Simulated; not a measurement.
# Charge state 0 of V_Ca in CaO (Fm-3m)

One charge state (0) of a vacancy in CaO (Fm-3m), run in a cell of 54 host atoms with 1 Ca taken out.

Main program and level: unnamed code; plane-wave PAW DFT, r2SCAN; relaxation and single points of a defect supercell.

## (1) The starting structure

The cell holds 53 atoms: 26 Ca and 27 O. Cell: a = 10.020 Å, b = 10.020 Å, c = 10.020 Å, α = 60.0°, β = 60.0°, γ = 60.0°. It derives from CaO (space group Fm-3m). Nearest the centre at fractional (0.667, 0.667, 0.333): O28 at 2.36 Å, O32 at 2.36 Å, O44 at 2.36 Å, O34 at 2.36 Å, O50 at 2.36 Å, O46 at 2.36 Å, Ca15 at 3.34 Å, Ca39 at 3.34 Å.

Known beforehand: the electronic dielectric constant, 3.85, and the static one, 16.67, computed on the host (DFPT, PBEsol, on the r2SCAN cell), and a cell off the functional's own equilibrium shifts the ionic part.

The relaxed host is scaled by −1.5 % along all axes; the dielectric constants are those of the unstrained host.

The cell's shortest repeat is 10.0 Å.

## (2) Relaxation, r2SCAN

Each atom starts 0.05 Å or so off its site in a random direction: a symmetric start keeps its symmetry, and would miss off-centre moves and Jahn–Teller distortions. Forces are taken at one point at (¼, ¼, ¼).

A first try with fixed occupations did not converge (60 cycles in all, 58 s). This run has a Fermi–Dirac width of 0.01 eV.

Input file q0.relax_smeared/input.yaml:

```yaml
crystal:
  lattice:
    - [0.0, 7.085181, 7.085181]
    - [7.085181, 0.0, 7.085181]
    - [7.085181, 7.085181, 0.0]
  atoms:
    - { symbol: Ca, position: [0.0, 0.0, 0.0] }
    - { symbol: O, position: [0.16666667, 0.16666667, 0.16666667] }
    - { symbol: Ca, position: [0.0, 0.0, 0.33333333] }
    - { symbol: O, position: [0.16666667, 0.16666667, 0.5] }
    - { symbol: Ca, position: [0.0, 0.0, 0.66666667] }
    - { symbol: O, position: [0.16666667, 0.16666667, 0.83333333] }
    - { symbol: Ca, position: [0.0, 0.33333333, 0.0] }
    - { symbol: O, position: [0.16666667, 0.5, 0.16666667] }
    - { symbol: Ca, position: [0.0, 0.33333333, 0.33333333] }
    - { symbol: O, position: [0.16666667, 0.5, 0.5] }
    - { symbol: Ca, position: [0.0, 0.33333333, 0.66666667] }
    - { symbol: O, position: [0.16666667, 0.5, 0.83333333] }
    - { symbol: Ca, position: [0.0, 0.66666667, 0.0] }
    - { symbol: O, position: [0.16666667, 0.83333333, 0.16666667] }
    - { symbol: Ca, position: [0.0, 0.66666667, 0.33333333] }
    - { symbol: O, position: [0.16666667, 0.83333333, 0.5] }
    - { symbol: Ca, position: [0.0, 0.66666667, 0.66666667] }
    - { symbol: O, position: [0.16666667, 0.83333333, 0.83333333] }
    - { symbol: Ca, position: [0.33333333, 0.0, 0.0] }
    - { symbol: O, position: [0.5, 0.16666667, 0.16666667] }
    - { symbol: Ca, position: [0.33333333, 0.0, 0.33333333] }
    - { symbol: O, position: [0.5, 0.16666667, 0.5] }
    - { symbol: Ca, position: [0.33333333, 0.0, 0.66666667] }
    - { symbol: O, position: [0.5, 0.16666667, 0.83333333] }
    - { symbol: Ca, position: [0.33333333, 0.33333333, 0.0] }
    - { symbol: O, position: [0.5, 0.5, 0.16666667] }
    - { symbol: Ca, position: [0.33333333, 0.33333333, 0.33333333] }
    - { symbol: O, position: [0.5, 0.5, 0.5] }
    - { symbol: Ca, position: [0.33333333, 0.33333333, 0.66666667] }
    - { symbol: O, position: [0.5, 0.5, 0.83333333] }
    - { symbol: Ca, position: [0.33333333, 0.66666667, 0.0] }
    - { symbol: O, position: [0.5, 0.83333333, 0.16666667] }
    - { symbol: Ca, position: [0.33333333, 0.66666667, 0.33333333] }
    - { symbol: O, position: [0.5, 0.83333333, 0.5] }
    - { symbol: Ca, position: [0.33333333, 0.66666667, 0.66666667] }
    - { symbol: O, position: [0.5, 0.83333333, 0.83333333] }
    - { symbol: Ca, position: [0.66666667, 0.0, 0.0] }
    - { symbol: O, position: [0.83333333, 0.16666667, 0.16666667] }
    - { symbol: Ca, position: [0.66666667, 0.0, 0.33333333] }
    - { symbol: O, position: [0.83333333, 0.16666667, 0.5] }
    - { symbol: Ca, position: [0.66666667, 0.0, 0.66666667] }
    - { symbol: O, position: [0.83333333, 0.16666667, 0.83333333] }
    - { symbol: Ca, position: [0.66666667, 0.33333333, 0.0] }
    - { symbol: O, position: [0.83333333, 0.5, 0.16666667] }
    - { symbol: Ca, position: [0.66666667, 0.33333333, 0.33333333] }
    - { symbol: O, position: [0.83333333, 0.5, 0.5] }
    - { symbol: Ca, position: [0.66666667, 0.33333333, 0.66666667] }
    - { symbol: O, position: [0.83333333, 0.5, 0.83333333] }
    - { symbol: Ca, position: [0.66666667, 0.66666667, 0.0] }
    - { symbol: O, position: [0.83333333, 0.83333333, 0.16666667] }
    - { symbol: O, position: [0.83333333, 0.83333333, 0.5] }
    - { symbol: Ca, position: [0.66666667, 0.66666667, 0.66666667] }
    - { symbol: O, position: [0.83333333, 0.83333333, 0.83333333] }
  host:
    repeats: [3, 3, 3]
    atoms:
      - { symbol: Ca, position: [0.0, 0.0, 0.0] }
      - { symbol: O, position: [0.5, 0.5, 0.5] }
basis:
  ecutwfc: 500
  xc_grid: 2
hamiltonian:
  xc: r2scan
  pseudopotentials: { kind: paw, paw: { folder: soft_1 } }
kpoints:
  mp_grid: { grid: [1, 1, 1], shift: [0.25, 0.25, 0.25] }
scf:
  occupations: { method: fermi_dirac, width: 0.01 }
  max_iter: 60
output:
  forces: true
  charged_corrections:
    epsilon: 3.85
    static_epsilon: 16.67
    defect_position: [0.666667, 0.666667, 0.333333]
relax:
  f_tol: 0.02
  max_steps: 80
  random_displacement: { amplitude: 0.05, seed: 3788 }
checkpoint:
  write: "../q0.relax_smeared.run"
  compress: false
  write_wavefunctions: true
  write_every: 100000
```

Launch:

```
$ dft run input.yaml --threads 4 --pin off --max-ram 15073MiB --backend cpu --events-out ev --progress --plain --runs-dir out
```

Numbers of over 12 decimals in the logs are rounded to 6 here.

The program printed:

```text
[... repeated set-up lines and file paths are left out, and long positions are rounded to six places ...]
Engine: dft, aarch64-unknown-linux-gnu
Pseudopotentials: kind: paw
Pseudopotential: Ca, paw, valence charge 10, recommended cutoff 500 eV (meta_gga), soft_1/Ca.paw
Pseudopotential: O, paw, valence charge 6, recommended cutoff 500 eV (meta_gga), soft_1/O.paw
Functional definition: r2SCAN
  parameter k0 = 0.174
  parameter k1 = 0.065
  parameter a1 = 4.9479
  exchange = r2scan_x(k0 = k0, k1 = k1, a1 = a1)
  correlation = r2scan_c
Crystal: 53 atoms, lattice volume = 711.349 Å³
Basis set: ecut = 500 eV, 18149 PW (Γ), exchange–correlation on 150×150×150 points (8 copies of the dense FFT grid, shifted against one another)
Bands: 264, of which v1, the nominal top of the filled ones, is band 211 counted from 1 (210 counted from 0)
Symmetry: 1 space group operations
k-points: 1
Non-local potential: Ca, projectors of the file, l = 0: 3, l = 1: 2, l = 2: 2
Non-local potential: O, projectors of the file, l = 0: 2, l = 1: 2, l = 2: 1
PAW form: soft (Blöchl's): semilocal exchange-correlation on the pseudo side does not see the compensation charge
PAW frozen core: Ca, regenerated for the run's functional (the file was generated under x = pbe(κ = 0.804, μ = 0.219515), c = pbe(β = 0.066725))
PAW frozen core: O, regenerated for the run's functional (the file was generated under x = pbe(κ = 0.804, μ = 0.219515), c = pbe(β = 0.066725))
PAW one-centre angular grid: Ca, 302 points (default); XC on 160 Gauss nodes
PAW one-centre angular grid: O, 302 points (default); XC on 160 Gauss nodes
Initial density: superposition of atomic densities (chi_scale 0.1, normalization cell, long waves kept (reshape's long-wave potential 0.26 eV rms))
Initial wavefunctions: pseudopotential atomic-orbital guess
Functional: x = r2scan, c = r2scan; τ floored in thin density (d = 2e-4 eV/Å³)
SCF iter   1: F=—  HF=-62814.335838 eV  |F-HF|=—  |Δ(HF+E_count)|=         —  Δρ=9.30e-2  dr2=6.49e1  dr2_τ=1.62e0  ethr=3.10e-3  ⟨swp⟩=7.0  Hψ=1123  notcnv=0  defer=43
preconditioner: auto → Resta (q_TF=auto, 2.501 Å⁻¹)  ε∞=3.3  [insulator: Δε(μ)=0.069 eV  Ē_g=17.777 eV  σ=0.010 eV  W_gap=0.94  n_scr=168 (ndim 8)  ℏωp=26.8 eV  f_vac=0.001  D(μ)=11.79/eV (n_scr^D=58)  ε∞_Penn≈3.3]
SCF iter   2: F=—  HF=-62808.198715 eV  |F-HF|=—  |Δ(HF+E_count)|=    6.14e0  Δρ=5.26e-2  dr2=2.20e1  dr2_τ=2.49e0  ethr=3.10e-3  ⟨swp⟩=3.0  Hψ=609  notcnv=0  defer=46
SCF iter   3: F=—  HF=-62807.651983 eV  |F-HF|=—  |Δ(HF+E_count)|=   5.47e-1  Δρ=3.88e-2  dr2=1.28e1  dr2_τ=9.31e-1  ethr=3.10e-3  ⟨swp⟩=2.0  Hψ=395  notcnv=0  defer=46
SCF iter   4: F=—  HF=-62807.896508 eV  |F-HF|=—  |Δ(HF+E_count)|=   2.45e-1  Δρ=4.14e-2  dr2=1.63e1  dr2_τ=8.95e-1  ethr=3.04e-3  ⟨swp⟩=3.0  Hψ=335  notcnv=0  defer=46
SCF iter   5: F=—  HF=-62808.063776 eV  |F-HF|=—  |Δ(HF+E_count)|=   1.67e-1  Δρ=3.59e-2  dr2=1.21e1  dr2_τ=7.07e-1  ethr=3.04e-3  ⟨swp⟩=2.0  Hψ=418  notcnv=0  defer=46
SCF iter   6: F=—  HF=-62807.807045 eV  |F-HF|=—  |Δ(HF+E_count)|=   2.57e-1  Δρ=3.00e-2  dr2=8.26e0  dr2_τ=4.84e-1  ethr=2.86e-3  ⟨swp⟩=2.0  Hψ=332  notcnv=0  defer=46
SCF iter   7: F=—  HF=-62807.429380 eV  |F-HF|=—  |Δ(HF+E_count)|=   3.78e-1  Δρ=2.38e-2  dr2=5.14e0  dr2_τ=2.53e-1  ethr=1.96e-3  ⟨swp⟩=2.0  Hψ=237  notcnv=0  defer=46
SCF iter   8: F=—  HF=-62807.231740 eV  |F-HF|=—  |Δ(HF+E_count)|=   1.98e-1  Δρ=1.32e-2  dr2=1.42e0  dr2_τ=4.28e-2  ethr=1.22e-3  ⟨swp⟩=1.0  Hψ=304  notcnv=0  defer=46
SCF iter   9: F=—  HF=-62807.169165 eV  |F-HF|=—  |Δ(HF+E_count)|=   6.26e-2  Δρ=1.20e-2  dr2=1.24e0  dr2_τ=5.29e-2  ethr=3.36e-4  ⟨swp⟩=2.0  Hψ=236  notcnv=0  defer=46
SCF iter  10: F=—  HF=-62807.244508 eV  |F-HF|=—  |Δ(HF+E_count)|=   7.53e-2  Δρ=1.67e-2  dr2=2.60e0  dr2_τ=9.41e-2  ethr=2.94e-4  ⟨swp⟩=2.0  Hψ=248  notcnv=0  defer=46
SCF iter  11: F=—  HF=-62807.169644 eV  |F-HF|=—  |Δ(HF+E_count)|=   7.49e-2  Δρ=7.68e-3  dr2=5.38e-1  dr2_τ=1.92e-2  ethr=2.94e-4  ⟨swp⟩=1.0  Hψ=304  notcnv=0  defer=46
SCF iter  12: F=—  HF=-62807.165597 eV  |F-HF|=—  |Δ(HF+E_count)|=   4.05e-3  Δρ=9.28e-3  dr2=8.76e-1  dr2_τ=3.05e-2  ethr=1.27e-4  ⟨swp⟩=2.0  Hψ=219  notcnv=0  defer=46
SCF iter  13: F=—  HF=-62807.159928 eV  |F-HF|=—  |Δ(HF+E_count)|=   5.67e-3  Δρ=8.93e-3  dr2=7.18e-1  dr2_τ=2.91e-2  ethr=1.27e-4  ⟨swp⟩=1.0  Hψ=218  notcnv=0  defer=46
SCF iter  14: F=—  HF=-62807.140073 eV  |F-HF|=—  |Δ(HF+E_count)|=   1.99e-2  Δρ=1.52e-3  dr2=1.47e-2  dr2_τ=9.24e-4  ethr=1.27e-4  ⟨swp⟩=1.0  Hψ=218  notcnv=0  defer=46
SCF iter  15: F=—  HF=-62807.142186 eV  |F-HF|=—  |Δ(HF+E_count)|=   2.11e-3  Δρ=2.73e-3  dr2=7.46e-2  dr2_τ=2.71e-3  ethr=3.49e-6  ⟨swp⟩=2.0  Hψ=310  notcnv=0  defer=46
SCF iter  16: F=—  HF=-62807.141118 eV  |F-HF|=—  |Δ(HF+E_count)|=   1.07e-3  Δρ=2.18e-3  dr2=4.82e-2  dr2_τ=2.29e-3  ethr=3.49e-6  ⟨swp⟩=2.0  Hψ=306  notcnv=0  defer=46
SCF iter  17: F=—  HF=-62807.139637 eV  |F-HF|=—  |Δ(HF+E_count)|=   1.48e-3  Δρ=8.53e-4  dr2=6.02e-3  dr2_τ=4.12e-4  ethr=3.49e-6  ⟨swp⟩=2.0  Hψ=226  notcnv=0  defer=46
SCF iter  18: F=—  HF=-62807.138882 eV  |F-HF|=—  |Δ(HF+E_count)|=   7.55e-4  Δρ=6.51e-4  dr2=3.73e-3  dr2_τ=1.53e-4  ethr=1.43e-6  ⟨swp⟩=1.0  Hψ=218  notcnv=0  defer=46
SCF iter  19: F=—  HF=-62807.138799 eV  |F-HF|=—  |Δ(HF+E_count)|=   8.30e-5  Δρ=1.50e-4  dr2=1.79e-4  dr2_τ=8.50e-6  ethr=8.84e-7  ⟨swp⟩=1.0  Hψ=218  notcnv=0  defer=46
SCF iter  20: F=—  HF=-62807.138822 eV  |F-HF|=—  |Δ(HF+E_count)|=   2.25e-5  Δρ=1.73e-4  dr2=2.50e-4  dr2_τ=1.03e-5  ethr=4.24e-8  ⟨swp⟩=2.0  Hψ=281  notcnv=0  defer=46
SCF iter  21: F=—  HF=-62807.138826 eV  |F-HF|=—  |Δ(HF+E_count)|=   4.62e-6  Δρ=1.41e-4  dr2=2.04e-4  dr2_τ=9.92e-6  ethr=4.24e-8  ⟨swp⟩=2.0  Hψ=235  notcnv=0  defer=46
SCF iter  22: F=—  HF=-62807.138825 eV  |F-HF|=—  |Δ(HF+E_count)|=   1.17e-6  Δρ=1.63e-4  dr2=2.28e-4  dr2_τ=1.13e-5  ethr=4.24e-8  ⟨swp⟩=1.0  Hψ=218  notcnv=0  defer=46
SCF iter  23: F=—  HF=-62807.138821 eV  |F-HF|=—  |Δ(HF+E_count)|=   3.81e-6  Δρ=5.30e-5  dr2=2.36e-5  dr2_τ=5.07e-7  ethr=4.24e-8  ⟨swp⟩=1.0  Hψ=218  notcnv=0  defer=46
SCF iter  24: F=—  HF=-62807.138823 eV  |F-HF|=—  |Δ(HF+E_count)|=   1.75e-6  Δρ=7.66e-5  dr2=5.41e-5  dr2_τ=2.13e-6  ethr=5.60e-9  ⟨swp⟩=2.0  Hψ=219  notcnv=0  defer=46  recentre
SCF iter  25: F=—  HF=-62807.138822 eV  |F-HF|=—  |Δ(HF+E_count)|=   7.86e-7  Δρ=3.74e-5  dr2=1.33e-5  dr2_τ=7.27e-7  ethr=5.60e-9  ⟨swp⟩=2.0  Hψ=219  notcnv=0  defer=46
SCF iter  26: F=-62807.138820 eV  HF=-62807.138822 eV  |F-HF|=2.07e-6  |Δ(HF+E_count)|=   1.77e-7  Δρ=1.74e-5  dr2=2.65e-6  dr2_τ=2.26e-7  ethr=2.37e-9  ⟨swp⟩=3.0  Hψ=533  notcnv=0
SCF 1 converged in 26 iterations: F = -62807.138820 eV  dr2 = 2.65e-6
  greatest PAW one-centre occupation: 0.995 electrons in one spin orbital (limit 2), on the Ca atom at site 4 (counted from 0), in its partial waves of l = 0
relax step   1: F+E_penalty+E_count = -62807.13882008 eV  Δ(F+E_penalty+E_count) = +0.000e0 eV  max|allowed force component| = 1.492e0 eV/Å  Δτ_max = 0.0000 Å  (26 SCF iters, dr2 threshold 1.00e-5 eV, accepted)
[... the SCF cycles and remarks between the steps are left out from here to the last step ...]
relax step   2: F+E_penalty+E_count = -62808.50344194 eV  Δ(F+E_penalty+E_count) = -1.365e0 eV  max|allowed force component| = 5.968e-1 eV/Å  Δτ_max = 0.1997 Å  (15 SCF iters, dr2 threshold 1.00e-4 eV, accepted)
relax step   3: F+E_penalty+E_count = -62808.67693981 eV  Δ(F+E_penalty+E_count) = -1.735e-1 eV  max|allowed force component| = 2.264e-2 eV/Å  Δτ_max = 0.0568 Å  (14 SCF iters, dr2 threshold 2.23e-5 eV, accepted)
relax step   4: F+E_penalty+E_count = -62808.67694932 eV  Δ(F+E_penalty+E_count) = -9.506e-6 eV  max|allowed force component| = 2.190e-2 eV/Å  Δτ_max = 0.0000 Å  (8 SCF iters, accepted)
SCF iter   1: F=—  HF=-62808.677521 eV  |F-HF|=—  |Δ(HF+E_count)|=         —  Δρ=4.55e-4  dr2=2.12e-3  dr2_τ=3.27e-3  ethr=4.16e-6  ⟨swp⟩=6.0  Hψ=609  notcnv=0  defer=46
SCF iter   2: F=—  HF=-62808.678273 eV  |F-HF|=—  |Δ(HF+E_count)|=   7.52e-4  Δρ=3.32e-4  dr2=1.05e-3  dr2_τ=1.76e-5  ethr=5.02e-7  ⟨swp⟩=2.0  Hψ=490  notcnv=0  defer=46
SCF iter   3: F=—  HF=-62808.678223 eV  |F-HF|=—  |Δ(HF+E_count)|=   5.02e-5  Δρ=2.65e-4  dr2=8.58e-4  dr2_τ=8.98e-6  ethr=2.50e-7  ⟨swp⟩=3.0  Hψ=405  notcnv=0  defer=46
SCF iter   4: F=—  HF=-62808.678165 eV  |F-HF|=—  |Δ(HF+E_count)|=   5.84e-5  Δρ=1.35e-4  dr2=2.40e-4  dr2_τ=3.03e-6  ethr=2.03e-7  ⟨swp⟩=1.0  Hψ=218  notcnv=0  defer=46
SCF iter   5: F=—  HF=-62808.678141 eV  |F-HF|=—  |Δ(HF+E_count)|=   2.35e-5  Δρ=6.31e-5  dr2=5.47e-5  dr2_τ=7.65e-7  ethr=5.68e-8  ⟨swp⟩=1.0  Hψ=218  notcnv=0  defer=46
SCF iter   6: F=—  HF=-62808.677354 eV  |F-HF|=—  |Δ(HF+E_count)|=   7.87e-4  Δρ=4.63e-5  dr2=3.12e-5  dr2_τ=2.31e-7  ethr=1.30e-8  ⟨swp⟩=1.0  Hψ=218  notcnv=0  defer=46
SCF iter   7: F=—  HF=-62808.677353 eV  |F-HF|=—  |Δ(HF+E_count)|=   1.31e-6  Δρ=3.33e-5  dr2=1.50e-5  dr2_τ=1.57e-7  ethr=7.40e-9  ⟨swp⟩=1.0  Hψ=218  notcnv=0  defer=46
SCF iter   8: F=—  HF=-62808.677351 eV  |F-HF|=—  |Δ(HF+E_count)|=   1.77e-6  Δρ=1.75e-5  dr2=3.55e-6  dr2_τ=4.49e-8  ethr=3.55e-9  ⟨swp⟩=1.0  Hψ=218  notcnv=0  defer=46
SCF iter   9: F=—  HF=-62808.677351 eV  |F-HF|=—  |Δ(HF+E_count)|=   1.54e-7  Δρ=8.15e-6  dr2=7.73e-7  dr2_τ=1.15e-8  ethr=8.42e-10  ⟨swp⟩=2.0  Hψ=270  notcnv=0  defer=46
SCF iter  10: F=—  HF=-62808.677351 eV  |F-HF|=—  |Δ(HF+E_count)|=   2.64e-8  Δρ=6.14e-6  dr2=4.54e-7  dr2_τ=5.08e-9  ethr=1.83e-10  ⟨swp⟩=1.0  Hψ=218  notcnv=0  defer=46
SCF iter  11: F=—  HF=-62808.677351 eV  |F-HF|=—  |Δ(HF+E_count)|=   2.32e-8  Δρ=4.55e-6  dr2=2.71e-7  dr2_τ=2.41e-9  ethr=1.08e-10  ⟨swp⟩=1.0  Hψ=218  notcnv=0  defer=46
SCF iter  12: F=—  HF=-62808.677351 eV  |F-HF|=—  |Δ(HF+E_count)|=   2.14e-8  Δρ=2.99e-6  dr2=1.18e-7  dr2_τ=1.15e-9  ethr=6.43e-11  ⟨swp⟩=1.0  Hψ=218  notcnv=0  defer=46
SCF iter  13: F=-62808.677350 eV  HF=-62808.677351 eV  |F-HF|=3.96e-8  |Δ(HF+E_count)|=   9.23e-9  Δρ=1.89e-6  dr2=4.57e-8  dr2_τ=6.22e-10  ethr=2.37e-11  ⟨swp⟩=3.0  Hψ=587  notcnv=0
SCF 5 converged in 13 iterations: F = -62808.677350 eV  dr2 = 4.57e-8
relax step   5: F+E_penalty+E_count = -62808.67735048 eV  Δ(F+E_penalty+E_count) = -4.012e-4 eV  max|allowed force component| = 2.656e-3 eV/Å  Δτ_max = 0.0021 Å  (13 SCF iters, accepted)
NSCF: frozen V_eff on 1 k-points
the band table was solved once a step of the walk had ended and its energy, with any forces and stress, was formed, with the checks that follow a solve (1129 applications of the Hamiltonian). They found nothing against the state; [...]
iter 1 solved again at ethr=1.08e-11 eV; its pass at ethr=3.10e-3 eV (dr2=4.57e-8 eV) is discarded
SCF iter   1: F=—  HF=-62808.677351 eV  |F-HF|=—  |Δ(HF+E_count)|=         —  Δρ=1.89e-6  dr2=4.56e-8  dr2_τ=6.23e-10  ethr=1.08e-11  ⟨swp⟩=1.0  Hψ=734  notcnv=0
SCF iter   2: F=-62808.677350 eV  HF=-62808.677351 eV  |F-HF|=3.09e-8  |Δ(HF+E_count)|=   1.03e-9  Δρ=1.66e-6  dr2=3.46e-8  dr2_τ=3.69e-10  ethr=1.08e-11  ⟨swp⟩=3.0  Hψ=487  notcnv=0
SCF 6 converged in 2 iterations: F = -62808.677350 eV  dr2 = 3.46e-8
NSCF: frozen V_eff on 1 k-points
the band table was solved once a step of the walk had ended and its energy, with any forces and stress, was formed, with the checks that follow a solve (875 applications of the Hamiltonian). They found nothing against the state; [...]
SCF converged after 2 iterations
Free energy (F): -62808.677350 eV
Harris-Foulkes:  -62808.677351 eV  (|F-HF|=3.09e-8)
Internal energy: -62808.649625 eV  (E = F + TS)
E sigma→0 (E₀):  -62808.663488 eV
Entropy (-TS):   -0.027726 eV (-0.523 meV/atom)
Fermi energy:    7.409018 eV
--- Per-component energies (eV) ---
  E_band       = -2870.660624
  E_kinetic    = 11300.812470
  E_local      = -23875.428750  (includes V_loc(G=0)·N_el)
  E_nonlocal   = 3733.261643
  E_hartree    = 8029.751266
  E_xc         = -5282.654606
  E_vxc        = -7523.019514  (∫ρ·V_xc dr)
  E_paw        = -27099.601261  (= ΣΔE_a)
  E_vpaw       = -3027.246095  (= ΣTr[D̂ρ^β])
  E_aug_tail   = 0.007496  (compensation charges beyond the density's cutoff)
  E_vtau       = 461.448576  (kinetic-family band-sum trace: ∫τ·v_τ [+ j·A + Jᵃ·Aᵃ] dr)
  E_ewald      = -29608.198168
  E_core_change = -6.599714  (= ΣΔE_core)
  E_smearing   = -0.027726  (= −TS)
  E_closure    = -0.000000  (closes the sum)
  Σ components = -62808.677350   (vs F -62808.677350, Δ=0.00e0)
--- Forces (eV/Å), atoms counted from 1 ---
  atom   1  Ca    -0.00274655    -0.00155849    -0.00093348
  atom   2  O     -0.00048613    -0.00037387     0.00028248
  [... 25 atoms left out ...]
  atom  28  O      0.00003172     0.00009372     0.00110767
  [... 3 atoms left out ...]
  atom  32  O     -0.00106481     0.00033763    -0.00010409
  [... 1 atom left out ...]
  atom  34  O     -0.00042385     0.00012764    -0.00001697
  atom  35  Ca     0.00219003    -0.00057222     0.00066520
  [... 8 atoms left out ...]
  atom  44  O      0.00033775    -0.00092971     0.00047542
  atom  45  Ca    -0.00008197     0.00057740     0.00046162
  atom  46  O      0.00029519    -0.00009281    -0.00034457
  atom  47  Ca    -0.00073293     0.00172369     0.00120140
  [... 2 atoms left out ...]
  atom  50  O      0.00103578     0.00050401     0.00030601
  [... 1 atom left out ...]
  atom  52  Ca    -0.00083368    -0.00094290    -0.00058671
  [... 1 atom left out ...]
  max |Σ_I F_I| component: 1.30e-2 eV/Å
--- Band table (eV) ---
  k-point 0: bands = ["-31.3443", "-31.3142", "-31.2809", "-31.2784", [... 256 left out ...] "16.2099", "16.2101", "16.2241", "16.2963"]
--- Relaxed structure (5 steps of the walk, 5 accepted, 0 SCFs on fresh bases) ---
  F+E_penalty+E_count = -62808.67735048 eV   max|allowed force component| = 2.656e-3 eV/Å
  atoms:
    - { symbol: Ca, position: [0.000941, 0.001273, -0.001378] }
    - { symbol: O, position: [0.166498, 0.166796, 0.166649] }
    [... 25 atoms left out ...]
    - { symbol: O, position: [0.488643, 0.488940, 0.510824] }
    [... 3 atoms left out ...]
    - { symbol: O, position: [0.488657, 0.844584, 0.155192] }
    [... 1 atom left out ...]
    - { symbol: O, position: [0.488720, 0.844674, 0.510904] }
    - { symbol: Ca, position: [0.339509, 0.666810, 0.660007] }
    [... 8 atoms left out ...]
    - { symbol: O, position: [0.844294, 0.488940, 0.155188] }
    - { symbol: Ca, position: [0.666536, 0.339721, 0.333059] }
    - { symbol: O, position: [0.844393, 0.489010, 0.510899] }
    - { symbol: Ca, position: [0.666502, 0.339815, 0.660017] }
    [... 2 atoms left out ...]
    - { symbol: O, position: [0.844369, 0.844653, 0.155246] }
    [... 1 atom left out ...]
    - { symbol: Ca, position: [0.666482, 0.666769, 0.660140] }
    [... 1 atom left out ...]
```

Wall time 2.1 min (4 threads of Arm Neoverse V2, shared host); peak memory 1.8 GiB.

The steps of the relaxation:

```
step  energy less that of the first step (eV)  largest force component (eV/Å)
   1                                   0.0000                          1.4916
   2                                  -1.3646                          0.5968
   3                                  -1.5381                          0.0226
   4                                  -1.5381                          0.0219
   5                                  -1.5385                          0.0027
```

The atoms that moved most (Å, from the sites as typed, ahead of the random displacement, the mean shift of all atoms taken out):

```
atom      dx      dy      dz  length
 O46   0.001   0.159   0.001   0.159
 O34   0.159   0.001   0.001   0.159
 O28  -0.001   0.000  -0.159   0.159
 O44  -0.159   0.000  -0.001   0.159
 O50   0.000   0.001   0.158   0.158
 O32   0.000  -0.158  -0.001   0.158
Ca21  -0.045   0.045   0.000   0.064
Ca13   0.045   0.000  -0.045   0.064
```

The largest force component ends at 0.0027 eV/Å, within the tolerance of 0.02 eV/Å. The energy fell by 1.54 eV, counted from the randomly displaced start.

Neighbours of the ideal centre at the end:

```
atom  distance (Å)
 O46         2.517
 O34         2.519
 O50         2.520
 O28         2.521
 O44         2.521
 O32         2.523
Ca52         3.274
Ca47         3.274
Ca15         3.275
 Ca9         3.275
Ca35         3.276
Ca39         3.276
Ca13         3.277
Ca21         3.278
Ca45         3.278
Ca37         3.279
```

(Part 1 of 2 ends here.)

[Logs are printed without paths, hosts, clocks, repeated set-up lines and the standing remarks that a program may print on its own settings, such as how far it seeks lower states.]

[Hosts, paths, dates, database ids (printed as entryN), source tags and the programs' standing remarks are cut or masked in the printed files.]

[A defect's name tells the site on which it was built; relaxed atoms can leave that site.]

[For some hosts the program warned that the k-mesh of the response run may be too coarse for force constants and the static dielectric constant; such warnings are not shown here.]
